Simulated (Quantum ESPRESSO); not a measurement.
# CaS (Oldhamite): interpolated phonons against the q mesh, part 3 of 4

Aim: what coarser q meshes make of the phonon bands of CaS (Oldhamite).

Quantum ESPRESSO 7.5; DFT LDA, scalar-relativistic, plane waves, PseudoDojo stringent norm-conserving pseudopotentials.

So far, highest frequency (cm⁻¹): step 7 (interpolated phonon bands) 353. The relaxed cell has a = 5.562 Å (conventional setting).

The database entry behind the starting cell differs from later determinations by our own check (0.1 to 0.3 % short, probably kX units), so it need not match the best structure at ambient conditions.

### 9. Modes with the sum rule

A rigid shift of the crystal must cost nothing, but grids and finite bases break this; the acoustic sum rule is imposed before the matrix is diagonalised again. With Born charges the intensities follow, and the static dielectric tensor.

File dynmat.in:

```
&INPUT
  fildyn = 'x.dyn1'
  asr    = 'simple'
  fileig = 'dynmat.eig'
  lperm  = .true.
/
```

On the command line:

```
dynmat.x -in dynmat.in > dynmat.out
```

Numbers of over 12 decimals in the logs are rounded to 6 here.

What it wrote:

```text
[banner, memory and clock lines left out]
Program DYNMAT v.7.5

     Reading Dynamical Matrix from file x.dyn1
     ...Force constants read
     ...epsilon and Z* read
     A direction for q was not specified:TO-LO splitting will be absent

     Polarizability (A^3 units)
     multiply by 0.404048 for Clausius-Mossotti correction
        15.148656   -0.000000   -0.000000
        -0.000000   15.148656    0.000000
        -0.000000    0.000000   15.148656

     IR activities are in (D/A)^2/amu units

# mode   [cm-1]    [THz]      IR
    1     -0.00   -0.0000    0.0000
    2     -0.00   -0.0000    0.0000
    3     -0.00   -0.0000    0.0000
    4    242.57    7.2721    7.2076
    5    242.57    7.2721    7.2076
    6    242.57    7.2721    7.2076

Electronic dielectric permittivity tensor (relative, adimensional)
         5.424858   -0.000000   -0.000000
        -0.000000    5.424858    0.000000
        -0.000000    0.000000    5.424858

 ... with zone-center polar mode contributions
        11.497547    0.000000    0.000000
         0.000000   11.497547    0.000000
         0.000000    0.000000   11.497547
```

Elapsed: 0.57 s, on 1 thread of AMD EPYC 9R45, shared host.

This step gave:

* mean static dielectric constant: 11.50

Unit eigenvectors of the mass-weighted matrix after the sum rule; no LO-TO term. Modes at Γ, with each element's share of the kinetic energy:

| mode | frequency (cm⁻¹) | symmetry | Ca % | S % |
| --- | --- | --- | --- | --- |
| 1 | 0.0 | acoustic | 56 | 44 |
| 2 | 0.0 | acoustic | 56 | 44 |
| 3 | 0.0 | acoustic | 56 | 44 |
| 4 | 242.6 | T1u | 44 | 56 |
| 5 | 242.6 | T1u | 44 | 56 |
| 6 | 242.6 | T1u | 44 | 56 |

Displacements in mode 5 (242.6 cm⁻¹), the largest set to 1:
```
Ca1  0.00  0.00 -0.80
S2   0.00  0.00  1.00
```

Degenerate modes summed, no LO-TO term. Infrared lines, with heights relative to the strongest:

| position (cm⁻¹) | lines merged | label | IR intensity, relative |
| --- | --- | --- | --- |
| 243 | 3 | T1u | 100 |

Static dielectric tensor (ions relaxed, fixed cell):

```
11.50  0.00  0.00
 0.00 11.50  0.00
 0.00  0.00 11.50
```

The rule moves no optical mode by more than 0.1 cm⁻¹.

### 10. The LO-TO splitting (1 0 0)

A longitudinal polar mode sets up a macroscopic field that stiffens it; the term hangs on the direction from which q goes to zero.

File dynmat.in:

```
&INPUT
  fildyn = 'x.dyn1'
  asr    = 'simple'
  fileig = 'dynmat.eig'
  q(1)   = 1.0
  q(2)   = 0.0
  q(3)   = 0.0
/
```

On the command line:

```
dynmat.x -in dynmat.in > dynmat.out
```

What it wrote:

```text
[banner, memory and clock lines left out]
Program DYNMAT v.7.5

     Reading Dynamical Matrix from file x.dyn1
     ...Force constants read
     ...epsilon and Z* read

     Polarizability (A^3 units)
     multiply by 0.404048 for Clausius-Mossotti correction
        15.148656   -0.000000   -0.000000
        -0.000000   15.148656    0.000000
        -0.000000    0.000000   15.148656

     IR activities are in (D/A)^2/amu units

# mode   [cm-1]    [THz]      IR
    1     -0.00   -0.0000    0.0000
    2     -0.00   -0.0000    0.0000
    3      0.00    0.0000    0.0000
    4    242.57    7.2721    7.2076
    5    242.57    7.2721    7.2076
    6    353.14   10.5869    7.2076
```

Run time: 0.57 s. Hardware: 1 thread.

Read from the output:

* highest mode moved by the LO-TO term: 353.1 cm⁻¹

Zone-centre frequencies as printed; negative means imaginary. Modes:

| mode | frequency (cm⁻¹) |
| --- | --- |
| 1 | 0 |
| 2 | 0 |
| 3 | 0 |
| 4 | 242.6 |
| 5 | 242.6 |
| 6 | 353.1 |

The field moves one mode, from 243 to 353 cm⁻¹; the others stay.

### 11. Linear response on the mesh, q mesh 1×1×1

Linear response treats each wavevector in the unit cell, with no supercell; the 1×1×1 mesh fixes the range of the force constants to be had.

It starts from a fresh copy of the ground state of step 4.

File ph.in:

```
phonons
&INPUTPH
  prefix = 'x'
  outdir = './tmp'
  fildyn = 'x.dyn'
  tr2_ph = 1.0d-18
  epsil  = .true.
  ldisp  = .true.
  nq1    = 1
  nq2    = 1
  nq3    = 1
/
```

On the command line:

```
OMP_NUM_THREADS=1 mpirun -n 4 ph.x -nk 4 -in ph.in > ph.out
```

What it wrote:

```text
[banners, grids, parts of the stress and lines that vanish by symmetry left out]
[banner, memory and clock lines left out]
Program PHONON v.7.5

[...]
Exchange-correlation= PW
                           (   1   4   0   0   0   0   0)
[...]
(   1 q-points):
[...]
kinetic-energy cut-off    =      72.0000  Ry
     charge density cut-off    =     288.0000  Ry
     convergence threshold     =      1.0E-18
[...]
Exchange-correlation= PW
                           (   1   4   0   0   0   0   0)
[...]
q = (   0.0000000   0.0000000   0.0000000 )
     49 Sym.Ops. (with q -> -q+G )
     G cutoff =  402.9924  (  23973 G-vectors)     FFT grid: ( 45, 45, 45)
     number of k points=    29
[...]
Mode symmetry, O_h (m-3m)  point group:
[...]
Dielectric constant
[...]
End of electric fields calculation
          Dielectric constant in cartesian axis
[...]
Ez  (        0.00000        0.00000        2.35704 )
           atom    2  S     Mean Z*:       -2.36082
      Ex  (       -2.36082       -0.00000        0.00000 )
      Ey  (       -0.00000       -2.36082        0.00000 )
      Ez  (        0.00000        0.00000       -2.36082 )
          Effective charges Sum: Mean:       -0.00378
[...]
Effective charges (d Force / dE) in cartesian axis with asr applied:
           atom    1  Ca    Mean Z*:        2.35893
[...]
atom    2  S     Mean Z*:       -2.35893
[...]
Effective charges (d P / du) in cartesian axis
[...]
q = (    0.000000000   0.000000000   0.000000000 )
[...]
freq (    1) =       0.030975 [THz] =       1.033205 [cm-1]
     freq (    2) =       0.030975 [THz] =       1.033205 [cm-1]
     freq (    3) =       0.030975 [THz] =       1.033205 [cm-1]
     freq (    4) =       7.272172 [THz] =     242.573531 [cm-1]
     freq (    5) =       7.272172 [THz] =     242.573531 [cm-1]
     freq (    6) =       7.272172 [THz] =     242.573531 [cm-1]
[...]
Mode symmetry, O_h (m-3m)  point group:
     freq (   1-   3) =          1.0  [cm-1]   --> T_1u G_15  G_4- I
     freq (   4-   6) =        242.6  [cm-1]   --> T_1u G_15  G_4- I
```

It took 51 s on 4 MPI ranks; 3.4 min of CPU time.

Numbers from this step:

* lowest mode on the q mesh (acoustic ones at the zone centre apart): 242.6 cm⁻¹

Frequencies (cm⁻¹) at each irreducible wavevector; negative means imaginary. Frequencies by wavevector:

| q (fractions) | star | mode 1 | mode 2 | mode 3 | mode 4 | mode 5 | mode 6 |
| --- | --- | --- | --- | --- | --- | --- | --- |
| 0 0 0 | 1 | 1.03 | 1.03 | 1.03 | 242.6 | 242.6 | 242.6 |

### 12. Force constants in real space, q mesh 1×1×1

The dynamical matrices of the mesh are Fourier-transformed to force constants in real space, after the long-range dipole part is taken out.

File q2r.in:

```
&INPUT
  fildyn = 'x.dyn'
  zasr   = 'simple'
  flfrc  = 'x.fc'
/
```

On the command line:

```
q2r.x < q2r.in > q2r.out
```

What it wrote:

```text
[banners, grids, parts of the stress and lines that vanish by symmetry left out]
[banner, memory and clock lines left out]
Program Q2R v.7.5

  reading grid info from file x.dyn0

  reading force constants from file x.dyn1
 macroscopic fields = T
   5.42486  -0.00000   0.00000
   0.00000   5.42486  -0.00000
[...]
na=            1
[...]
na=            2
[...]
-0.00000  -2.36082   0.00000
   0.00000   0.00000  -2.36082
  alpha Ewald:    1.399279
  nqs=            1
 q=   0.00000000  0.00000000  0.00000000

      q-space grid ok, #points =    1

      fft-check success (sum of imaginary terms < 10^-12)
```

Wall time 0.57 s (1 thread).

### 13. Dispersion, q mesh 1×1×1

From the force constants any wavevector is cheap; points of the mesh come back as solved, but for the sum rule and, in polar crystals, the LO-TO term at Γ; the rest is interpolation.

File matdyn.in:

```
&INPUT
  asr              = 'simple'
  flfrc            = 'x.fc'
  flfrq            = 'x.freq'
  flvec            = 'x.modes'
  q_in_band_form   = .true.
  q_in_cryst_coord = .true.
/
8
  0.0000000   0.0000000   0.0000000  12  ! GAMMA
 -0.0000000   0.5000000   0.5000000  12  ! X
 -0.0000000   0.6250000   0.3750000   1  ! U
 -0.3750000   0.3750000   0.0000000  12  ! K
  0.0000000   0.0000000   0.0000000  12  ! GAMMA
  0.0000000   0.5000000   0.0000000  12  ! L
 -0.2500000   0.5000000   0.2500000  12  ! W
 -0.0000000   0.5000000   0.5000000   1  ! X
```

On the command line:

```
matdyn.x -in matdyn.in > matdyn.out
```

What it wrote:

```text
[banner, memory and clock lines left out]
Program MATDYN v.7.5

 mass for atomic type   1 not given; uses mass from file x.fc
 mass for atomic type   2 not given; uses mass from file x.fc
```

Elapsed: 0.57 s, on 1 thread.

Matdyn.x, sum rule simple. Phonon branches along the path, in cm⁻¹:

| point | branch 1 | branch 2 | branch 3 | branch 4 | branch 5 | branch 6 |
| --- | --- | --- | --- | --- | --- | --- |
| Γ | 0 | 0 | 0 | 243 | 243 | 353 |
| halfway | 98 | 98 | 98 | 222 | 222 | 328 |
| X | 138 | 138 | 139 | 199 | 199 | 283 |
| halfway | 143 | 143 | 144 | 196 | 196 | 279 |
| U | 156 | 156 | 158 | 186 | 186 | 269 |
| jump to K | 156 | 156 | 181 | 186 | 186 | 254 |
| halfway | 109 | 109 | 109 | 217 | 217 | 323 |
| Γ | 0 | 0 | 0 | 243 | 243 | 353 |
| halfway | 92 | 92 | 92 | 224 | 224 | 332 |
| L | 162 | 162 | 170 | 181 | 181 | 275 |
| halfway | 162 | 162 | 170 | 181 | 181 | 270 |
| W | 162 | 162 | 170 | 181 | 181 | 257 |
| halfway | 148 | 148 | 149 | 192 | 192 | 276 |
| X | 138 | 138 | 139 | 199 | 199 | 283 |

The phonon branches as a text plot (rows in cm⁻¹):

```
    346 |*****                    **********
    331 |     **                 *          **
    316 |       **             **             *
    302 |         **          *                **
    287 |           ****     *                                 **
    272 |               *****                    *******    ***
    257 |                                               ****
    243 |****                      *******
    228 |    ***                 **       ***
    213 |       ***            **            **
    199 |          ******     *                **             ***
    184 |                *****                   *************
    169 |                 ***                    ***********
    154 |               ******                   *************
    140 |          ******     *                **             ***
    125 |        **            *              *
    110 |       *               *            *
     96 |      *                 *          *
     81 |     *                   *        *
     66 |    *                            *
     51 |   *                      *     *
     37 |  *                        *   *
     22 | *                          **
      7 |*                             *
         Γ           X  U|K            Γ         L        W     X
```

### 14. Density of states, q mesh 1×1×1

Sums over the zone need many more wavevectors than were solved, so the interpolation is sampled on a dense mesh.

File matdyn.in:

```
&INPUT
  asr    = 'simple'
  flfrc  = 'x.fc'
  dos    = .true.
  fldos  = 'x.dos'
  nk1    = 14
  nk2    = 14
  nk3    = 14
  deltaE = 1.0
/
```

On the command line:

```
matdyn.x -in matdyn.in > matdyn.out
```

What it wrote:

```text
[banner, memory and clock lines left out]
Program MATDYN v.7.5

 mass for atomic type   1 not given; uses mass from file x.fc
 mass for atomic type   2 not given; uses mass from file x.fc
```

Elapsed: 2.1 s, on 1 thread.

The phonon density of states has structure finer than the step of the table below, so its rows give means over 10 cm⁻¹, whole bins alone (the curve runs from 0 to 354 cm⁻¹). Peaks (cm⁻¹: height): total 160.0: 0.0954, 184.0: 0.109; Ca 160.0: 0.0855, 186.0: 0.0231; S 184.0: 0.0883.

Tetrahedra. The phonon density of states by wavenumber; means over each step; values in 1/cm⁻¹/cell:

| wavenumber (cm⁻¹) | total | Ca | S |
| --- | --- | --- | --- |
| 10 | 3.6e-5 | 2.2e-5 | 1.5e-5 |
| 20 | 1.4e-4 | 7.8e-5 | 6.2e-5 |
| 30 | 6.9e-4 | 3.9e-4 | 3.1e-4 |
| 40 | 0.00130 | 7.3e-4 | 5.8e-4 |
| 50 | 0.00232 | 0.00130 | 0.00102 |
| 60 | 0.00339 | 0.00191 | 0.00149 |
| 70 | 0.00496 | 0.00280 | 0.00216 |
| 80 | 0.00677 | 0.00385 | 0.00292 |
| 90 | 0.00922 | 0.00529 | 0.00394 |
| 100 | 0.0122 | 0.00708 | 0.00514 |
| 110 | 0.0163 | 0.00959 | 0.00672 |
| 120 | 0.0215 | 0.0129 | 0.00860 |
| 130 | 0.0273 | 0.0170 | 0.0103 |
| 140 | 0.0387 | 0.0257 | 0.0130 |
| 150 | 0.0500 | 0.0370 | 0.0130 |
| 160 | 0.0587 | 0.0499 | 0.00876 |
| 170 | 0.0180 | 0.0117 | 0.00634 |
| 180 | 0.0484 | 0.0151 | 0.0333 |
| 190 | 0.0719 | 0.0208 | 0.0510 |
| 200 | 0.0446 | 0.0148 | 0.0298 |
| 210 | 0.0275 | 0.0105 | 0.0170 |
| 220 | 0.0193 | 0.00791 | 0.0114 |
| 230 | 0.0151 | 0.00589 | 0.00919 |
| 240 | 0.0116 | 0.00376 | 0.00784 |
| 250 | 0.0109 | 0.00328 | 0.00761 |
| 260 | 0.0139 | 0.00467 | 0.00926 |
| 270 | 0.0127 | 0.00453 | 0.00816 |
| 280 | 0.00898 | 0.00335 | 0.00563 |
| 290 | 0.00621 | 0.00241 | 0.00379 |
| 300 | 0.00572 | 0.00232 | 0.00340 |
| 310 | 0.00867 | 0.00364 | 0.00502 |
| 320 | 0.00910 | 0.00389 | 0.00521 |
| 330 | 0.00721 | 0.00312 | 0.00408 |
| 340 | 0.00503 | 0.00221 | 0.00283 |

### 15. The two compared: q mesh 4x4x4 and q mesh 1x1x1

Worked out from the results:

```
root-mean-square difference on the path : 36.4 cm⁻¹
largest difference on the path          : 100.9 cm⁻¹
```

The two runs side by side. Further quantities:

| quantity | q mesh 4x4x4 | q mesh 1x1x1 |
| --- | --- | --- |
| CPU time (s, shared host) | 4900 | 220 |

### 16. Phonons on a q mesh, q mesh 2×2×2

Linear response treats each wavevector in the unit cell, with no supercell; the 2×2×2 mesh fixes the range of the force constants to be had.

It starts from a fresh copy of the ground state of step 4.

ph.in: that of step 11 with these lines changed.

```diff
@@ -8,5 +8,5 @@
   ldisp  = .true.
-  nq1    = 1
-  nq2    = 1
-  nq3    = 1
+  nq1    = 2
+  nq2    = 2
+  nq3    = 2
 /
```

On the command line:

```
OMP_NUM_THREADS=1 mpirun -n 4 ph.x -nk 4 -in ph.in > ph.out
```

What it wrote:

```text
[banners, grids, parts of the stress and lines that vanish by symmetry left out]
[banner, memory and clock lines left out]
Program PHONON v.7.5

[...]
Exchange-correlation= PW
                           (   1   4   0   0   0   0   0)
[...]
(   3 q-points):
[...]
kinetic-energy cut-off    =      72.0000  Ry
     charge density cut-off    =     288.0000  Ry
     convergence threshold     =      1.0E-18
[...]
Exchange-correlation= PW
                           (   1   4   0   0   0   0   0)
[...]
q = (   0.0000000   0.0000000   0.0000000 )
     49 Sym.Ops. (with q -> -q+G )
     G cutoff =  402.9924  (  23973 G-vectors)     FFT grid: ( 45, 45, 45)
     number of k points=    29
[...]
Mode symmetry, O_h (m-3m)  point group:
[...]
Dielectric constant
[...]
End of electric fields calculation
          Dielectric constant in cartesian axis
[...]
Representation #   1 mode #   1
[...]
Convergence has been achieved
     Representation #   2 mode #   2
[...]
Convergence has been achieved
     Representation #   3 modes #   3   4
[...]
End of self-consistent calculation
     Convergence has been achieved
     Representation #   4 modes #   5   6
[...]
End of self-consistent calculation
     Convergence has been achieved
[...]
q = (    0.000000000  -0.707106781   0.000000000 )
[...]
freq (    1) =       3.666274 [THz] =     122.293725 [cm-1]
     freq (    2) =       3.666274 [THz] =     122.293725 [cm-1]
     freq (    3) =       5.553170 [THz] =     185.233823 [cm-1]
     freq (    4) =       7.503137 [THz] =     250.277713 [cm-1]
     freq (    5) =       7.503137 [THz] =     250.277713 [cm-1]
     freq (    6) =       8.007968 [THz] =     267.117052 [cm-1]
[...]
Mode symmetry, D_4h(4/mmm) point group:
     freq (   1-   2) =        122.3  [cm-1]   --> E_u  X_5' M_5'
     freq (   3-   3) =        185.2  [cm-1]   --> A_2u X_4' M_4'
     freq (   4-   5) =        250.3  [cm-1]   --> E_u  X_5' M_5'
     freq (   6-   6) =        267.1  [cm-1]   --> A_2u X_4' M_4'
```

The job ended after 3 min (4 MPI ranks; 12 min of CPU time).

This step gave:

| Property | Result |
| --- | --- |
| lowest mode on the q mesh (acoustic ones at the zone centre apart) | 122.3 cm⁻¹ |

Frequencies (cm⁻¹) at each irreducible wavevector; negative means imaginary. Frequencies by wavevector:

| q (fractions) | star | mode 1 | mode 2 | mode 3 | mode 4 | mode 5 | mode 6 |
| --- | --- | --- | --- | --- | --- | --- | --- |
| 0 0 0 | 1 | 1.03 | 1.03 | 1.03 | 242.6 | 242.6 | 242.6 |
| 0 0 -0.5 | 4 | 173.3 | 173.3 | 209.2 | 209.2 | 271.8 | 284.5 |
| 0 -0.5 -0.5 | 3 | 122.3 | 122.3 | 185.2 | 250.3 | 250.3 | 267.1 |

### 17. Force constants in real space, q mesh 2×2×2

The dynamical matrices of the mesh are Fourier-transformed to force constants in real space, after the long-range dipole part is taken out.

q2r.in is that of step 12.

On the command line:

```
q2r.x < q2r.in > q2r.out
```

What it wrote:

```text
[banners, grids, parts of the stress and lines that vanish by symmetry left out]
[banner, memory and clock lines left out]
Program Q2R v.7.5

  reading grid info from file x.dyn0

  reading force constants from file x.dyn1
 macroscopic fields = T
   5.42486  -0.00000  -0.00000
  -0.00000   5.42486  -0.00000
[...]
na=            1
[...]
na=            2
[...]
-0.00000  -2.36082   0.00000
  -0.00000   0.00000  -2.36082
  alpha Ewald:    1.399279
  nqs=            1
 q=   0.00000000  0.00000000  0.00000000
  reading force constants from file x.dyn2
  alpha Ewald:    1.399279
  nqs=            4
 q=   0.35355339 -0.35355339  0.35355339
[...]
reading force constants from file x.dyn3
  alpha Ewald:    1.399279
  nqs=            3
[...]
q=  -0.70710678  0.00000000  0.00000000
 q=   0.00000000  0.00000000  0.70710678

      q-space grid ok, #points =    8

      fft-check warning: sum of imaginary terms = 2.019271E-09
```

Wall time 0.59 s (1 thread).

### 18. Interpolated phonon bands, q mesh 2×2×2

From the force constants any wavevector is cheap; points of the mesh come back as solved, but for the sum rule and, in polar crystals, the LO-TO term at Γ; the rest is interpolation.

File matdyn.in:

```
&INPUT
  asr              = 'simple'
  flfrc            = 'x.fc'
  flfrq            = 'x.freq'
  flvec            = 'x.modes'
  q_in_band_form   = .true.
  q_in_cryst_coord = .true.
/
8
  0.0000000   0.0000000   0.0000000  12  ! GAMMA
 -0.0000000   0.5000000   0.5000000  12  ! X
 -0.0000000   0.6250000   0.3750000   1  ! U
 -0.3750000   0.3750000   0.0000000  12  ! K
  0.0000000   0.0000000   0.0000000  12  ! GAMMA
  0.0000000   0.5000000   0.0000000  12  ! L
 -0.2500000   0.5000000   0.2500000  12  ! W
 -0.0000000   0.5000000   0.5000000   1  ! X
```

On the command line:

```
matdyn.x -in matdyn.in > matdyn.out
```

What it wrote:

```text
[banner, memory and clock lines left out]
Program MATDYN v.7.5

 mass for atomic type   1 not given; uses mass from file x.fc
 mass for atomic type   2 not given; uses mass from file x.fc
```

The job ended after 0.59 s (1 thread).

Matdyn.x, sum rule simple. Phonon branches along the path, in cm⁻¹:

| point | branch 1 | branch 2 | branch 3 | branch 4 | branch 5 | branch 6 |
| --- | --- | --- | --- | --- | --- | --- |
| Γ | 0 | 0 | 0 | 243 | 243 | 353 |
| halfway | 100 | 100 | 192 | 251 | 251 | 289 |
| X | 122 | 122 | 185 | 250 | 250 | 267 |
| halfway | 127 | 143 | 182 | 247 | 252 | 267 |
| U | 139 | 174 | 188 | 236 | 253 | 267 |
| jump to K | 139 | 174 | 188 | 236 | 253 | 267 |
| halfway | 116 | 142 | 189 | 212 | 256 | 313 |
| Γ | 0 | 0 | 0 | 243 | 243 | 353 |
| halfway | 114 | 114 | 163 | 231 | 231 | 336 |
| L | 173 | 173 | 209 | 209 | 272 | 284 |
| halfway | 159 | 166 | 221 | 222 | 261 | 265 |
| W | 161 | 161 | 197 | 217 | 263 | 263 |
| halfway | 136 | 154 | 179 | 241 | 255 | 267 |
| X | 122 | 122 | 185 | 250 | 250 | 267 |

The phonon branches as a text plot (rows in cm⁻¹):

```
    346 |***                       *********
    331 |   *                    **         **
    316 |    *                  *             **
    302 |     *                *                *
    287 |      *              *                  ***
    272 |       *   *********                    *****      *****
    257 |      ************* *****                   ************
    243 |******       ****  **    *********     *            ****
    228 |        *        **  *   **       *****     ***    *
    213 |       * *       **** ***            ******** *****
    199 |      *   *          **                         ***
    184 |           ******      *            *              *****
    169 |     *          ***  *  *          *   *********  ***
    154 |               *   ** *               *     ********
    140 |    *         * ***  * * *        *  *              **
    125 |         *******      * *           *                ***
    110 |   *   **              *  *      * *
     96 |     **                 **        *
     81 |    *                    **     **
     66 |  *                       **    *
     51 |   *                       *   *
     37 | **                        *** *
     22 | *                          **
      7 |*                             *
         Γ           X  U|K            Γ         L        W     X
```

(Continued in part 4 of 4.)

[Host names and launcher messages were left out of these logs when they were recorded.]

[Logs are printed without paths, hosts, clocks, repeated set-up lines and the standing remarks that a program may print on its own settings, such as how far it seeks lower states.]

[Hosts, paths, dates, database ids (printed as entryN), source tags and the programs' standing remarks are cut or masked in the printed files.]
